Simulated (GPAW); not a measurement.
## Angle-resolved view of bilayer GeS

Aim: the bands that angle-resolved photoemission would see on bilayer GeS, and the vacuum level.

Program: GPAW 26.7.0. Level of theory: DFT, PBEsol, PAW datasets of GPAW, plane waves, scalar-relativistic. Results are calculated unless marked as measured.

This is a report of a sequence of runs, with most program output left out.

## Step 1: The starting structure

It takes space group Pnma (No. 62, orthorhombic). The conventional cell has a = 10.481 Å, b = 3.646 Å, c = 4.299 Å, α = 90.00°, β = 90.00°, γ = 90.00°. Ge has 3 S at 2.44 to 2.45 Å nearest. Nearest to S lie 3 Ge at 2.44 to 2.45 Å. Farther neighbours and most contacts between anions are not listed.

As a file:

```xyz
8
Lattice="10.4810 0.0000 0.0000 0.0000 3.6460 0.0000 0.0000 0.0000 4.2990" Properties=species:S:1:pos:R:3 pbc="T T T"
Ge    9.2013    2.7345    3.7500
Ge    6.5202    0.9115    1.6005
Ge    3.9608    2.7345    2.6985
Ge    1.2797    0.9115    0.5490
S     1.5774    2.7345    2.1396
S     3.6631    0.9115    4.2891
S     6.8179    2.7345    0.0099
S     8.9036    0.9115    2.1594
```

## Step 2: The crystal that the slab is cut from

The crystal itself, as given and without relaxation, is the reference for what the surface changes.

Contents of run.py:

```python
import json
import numpy as np
from ase import Atoms
from ase.parallel import paropen
from gpaw import GPAW, PW, FermiDirac, Mixer, MixerDif, setup_paths

setup_paths.insert(0, '.')
atoms = Atoms(['Ge', 'Ge', 'Ge', 'Ge', 'S', 'S', 'S', 'S'],
              cell=[[10.481, 0.0, 0.0], [0.0, 3.646, 0.0], [0.0, 0.0, 4.299]],
              scaled_positions=[[0.8779, 0.75, 0.8723], [0.6221, 0.25, 0.3723], [0.3779, 0.75, 0.6277], [0.1221, 0.25, 0.1277], [0.1505, 0.75, 0.4977], [0.3495, 0.25, 0.9977], [0.6505, 0.75, 0.0023], [0.8495, 0.25, 0.5023]],
              pbc=(True, True, True))
params = dict(mode=PW(420),
              xc='PBEsol',
              kpts={'size': (4, 8, 6), 'gamma': True},
              occupations=FermiDirac(0.02),
              nbands=-12,
              maxiter=200,
              txt='gs.txt')
atoms.calc = calc = GPAW(**params)
atoms.get_potential_energy()
ef = calc.get_fermi_level()
nk, ns = len(calc.get_ibz_k_points()), calc.get_number_of_spins()
out = dict(free=atoms.get_potential_energy(force_consistent=True), ef=ef, nel=calc.get_number_of_electrons(), cell=atoms.cell[:], frac=atoms.get_scaled_positions(wrap=False),
           eig=[[calc.get_eigenvalues(k, s) for k in range(nk)] for s in range(ns)], forces=atoms.get_forces(apply_constraint=False))
out['site_potential'] = calc.get_atomic_electrostatic_potentials()
dense = calc.fixed_density(kpts={'size': (4, 10, 8), 'gamma': True}, txt='dos.txt')
out['eig_dense'] = [[dense.get_eigenvalues(k, s) for k in range(len(dense.get_ibz_k_points()))] for s in range(ns)]
dos = dense.dos(shift_fermi_level=False)
e = ef + np.arange(-30, 12, 0.05)
out['e'], out['dos'] = e - ef, dos.raw_dos(e, width=0.1)
with paropen('out.json', 'w') as f:
    json.dump(out, f, default=lambda a: a.tolist())
```

Started as:

```sh
$ gpaw-setup -f PBEsol Ge > setup.log
$ gpaw-setup -f PBEsol S > setup.log
$ OMP_NUM_THREADS=1 mpirun -n 4 gpaw python run.py > run.log
```

Run time: 73 s. Hardware: 4 MPI ranks of Intel Xeon Platinum 8488C (Sapphire Rapids), shared host; 4.9 min of CPU time.

This step gave:

```yaml
free_energy: -39.53 eV
fermi_energy: 6.372 eV
gap_from_the_dos_mesh: 1.040 eV
```

The DOS has structure finer than the step of the table below, so its rows give means over 0.5 eV, whole bins alone (the curve runs from -15.8 to 3.37 eV). Peaks (eV: height): -12.63: 8.17, -8.03: 5.25, -3.63: 5.88, -3.23: 5.24, -2.83: 6.39, -1.13: 5.97, 3.07: 6.56.

The DOS by E, zero at the valence-band maximum; means over each step:

```csv
E (eV),DOS (states/eV/cell)
-15.5,0
-15.0,0.00420
-14.5,0.915
-14.0,2.18
-13.5,2.63
-13.0,4.71
-12.5,5.46
-12.0,0.107
-11.5,0
-11.0,0
-10.5,0
-10.0,0
-9.5,0
-9.0,0.713
-8.5,4.30
-8.0,4.31
-7.5,2.73
-7.0,1.69
-6.5,0.826
-6.0,0.962
-5.5,1.04
-5.0,3.34
-4.5,4.15
-4.0,5.08
-3.5,4.99
-3.0,5.07
-2.5,5.81
-2.0,5.27
-1.5,4.06
-1.0,4.99
-0.5,3.71
0.0,0.963
0.5,8.0e-5
1.0,0.273
1.5,2.12
2.0,4.30
2.5,5.19
3.0,6.12
```

## Step 3: Relaxing the atoms

System of this step: GeS. The cell holds 8 atoms: 4 Ge and 4 S. Cell: a = 3.646 Å, b = 4.299 Å, c = 22.922 Å, α = 90.0°, β = 90.0°, γ = 90.0°. It derives from GeS. How the cell was made: sheets cut from a layered crystal; 2 sheets. Regions: L1, 2 atoms (1 S and 1 Ge); L2, 2 atoms (1 Ge and 1 S); L3, 2 atoms (1 S and 1 Ge); rest, 2 atoms (1 S and 1 Ge). Vacuum lies along c.

Levels and vacuum steps follow bond lengths, so the atoms are relaxed first.

Contents of run.py:

```python
import json
import numpy as np
from ase import Atoms
from ase.parallel import paropen
from gpaw import GPAW, PW, FermiDirac, Mixer, MixerDif, setup_paths
from ase.constraints import FixAtoms
from ase.optimize import BFGS

setup_paths.insert(0, '.')
atoms = Atoms(['Ge', 'S', 'S', 'Ge', 'Ge', 'S', 'S', 'Ge'],
              cell=[[3.646, 0.0, 0.0], [0.0, 4.299, 0.0], [0.0, 0.0, 22.92154]],
              scaled_positions=[[0.75, 0.8723, 0.672797], [0.25, 0.5023, 0.659811], [0.75, 0.0023, 0.568817], [0.25, 0.3723, 0.555831], [0.75, 0.6277, 0.444169], [0.25, 0.9977, 0.431183], [0.75, 0.4977, 0.340189], [0.25, 0.1277, 0.327203]],
              pbc=(True, True, True))
params = dict(mode=PW(420),
              xc='PBEsol',
              kpts={'size': (6, 6, 1), 'gamma': True},
              occupations=FermiDirac(0.02),
              nbands=-8,
              maxiter=200,
              txt='gs.txt',
              mixer=Mixer(0.05, 8, 80))
atoms.calc = calc = GPAW(**params)
opt = BFGS(atoms, trajectory='relax.traj', logfile='relax.log')
done = opt.run(fmax=0.03, steps=45)
atoms.get_potential_energy()
ef = calc.get_fermi_level()
nk, ns = len(calc.get_ibz_k_points()), calc.get_number_of_spins()
out = dict(free=atoms.get_potential_energy(force_consistent=True), ef=ef, nel=calc.get_number_of_electrons(), cell=atoms.cell[:], frac=atoms.get_scaled_positions(wrap=False),
           eig=[[calc.get_eigenvalues(k, s) for k in range(nk)] for s in range(ns)], forces=atoms.get_forces(apply_constraint=False), done=bool(done))
out['v'] = calc.get_electrostatic_potential().mean(axis=(0, 1))
with paropen('out.json', 'w') as f:
    json.dump(out, f, default=lambda a: a.tolist())
```

The job ended after 4.3 min (4 MPI ranks).

Relaxation path:

| step | energy less that of the first step (eV) | largest force (eV/Å) |
| --- | --- | --- |
| 1 | 0.0000 | 0.2988 |
| 2 | -0.0038 | 0.2657 |
| 3 | -0.0153 | 0.1420 |
| 4 | -0.0163 | 0.1557 |
| 5 | -0.0205 | 0.1644 |
| 6 | -0.0230 | 0.1212 |
| 7 | -0.0252 | 0.1247 |
| 8 | -0.0272 | 0.1221 |
| 9 | -0.0297 | 0.1148 |
| 10 | -0.0308 | 0.0828 |
| 11 | -0.0315 | 0.0562 |
| 12 | -0.0317 | 0.0614 |
| 13 | -0.0323 | 0.0751 |
| 14 | -0.0333 | 0.0802 |
| 15 | -0.0350 | 0.0781 |
| 16 | -0.0368 | 0.0690 |
| 17 | -0.0372 | 0.0527 |
| 18 | -0.0374 | 0.0302 |
| 19 | -0.0375 | 0.0250 |

The atoms that moved most (Å):

```
atom     dx      dy      dz  length
 Ge1  0.000   0.037  -0.129   0.134
 Ge8  0.000  -0.037   0.129   0.134
  S3  0.000  -0.008  -0.095   0.095
  S6  0.000   0.008   0.095   0.095
  S7  0.000   0.002   0.063   0.063
  S2  0.000  -0.002  -0.063   0.063
 Ge5  0.000  -0.022   0.056   0.060
 Ge4  0.000   0.022  -0.056   0.060
```

Final coordinates:

```xyz
8
Lattice="3.6460 0.0000 0.0000 0.0000 4.2990 0.0000 0.0000 0.0000 22.9215" Properties=species:S:1:pos:R:3
Ge    2.7345    3.7874   15.2924
S     0.9115    2.1575   15.0604
S     2.7345    0.0020   12.9435
Ge    0.9115    1.6227   12.6850
Ge    2.7345    2.6763   10.2366
S     0.9115    4.2970    9.9780
S     2.7345    2.1415    7.8611
Ge    0.9115    0.5116    7.6292
```

A gap read on the k-mesh alone can miss the band edges.

This step gave:

```
free energy                                                         : -39.21 eV
Fermi energy                                                        : 0.5289 eV
gap on the k-mesh                                                   : 1.368 eV
ionisation potential, upper face                                    : 4.965 eV
upper vacuum level less the lowest empty level (Kohn–Sham affinity) : 3.597 eV
ionisation potential, lower face                                    : 4.965 eV
```

The relaxation ends 4.7 meV an atom lower, with a reported largest force of 0.025 eV/Å.

[end of part 1 of 2]

[Logs are printed without paths, hosts, clocks, repeated set-up lines and the standing remarks that a program may print on its own settings, such as how far it seeks lower states.]

[Hosts, paths, dates, database ids (printed as entryN), source tags and the programs' standing remarks are cut or masked in the printed files.]

[Maps of the electrostatic potential energy from the unnamed code leave out the sawtooth potential of an applied field or a dipole correction, so their vacuum need not be flat; work functions include it.]
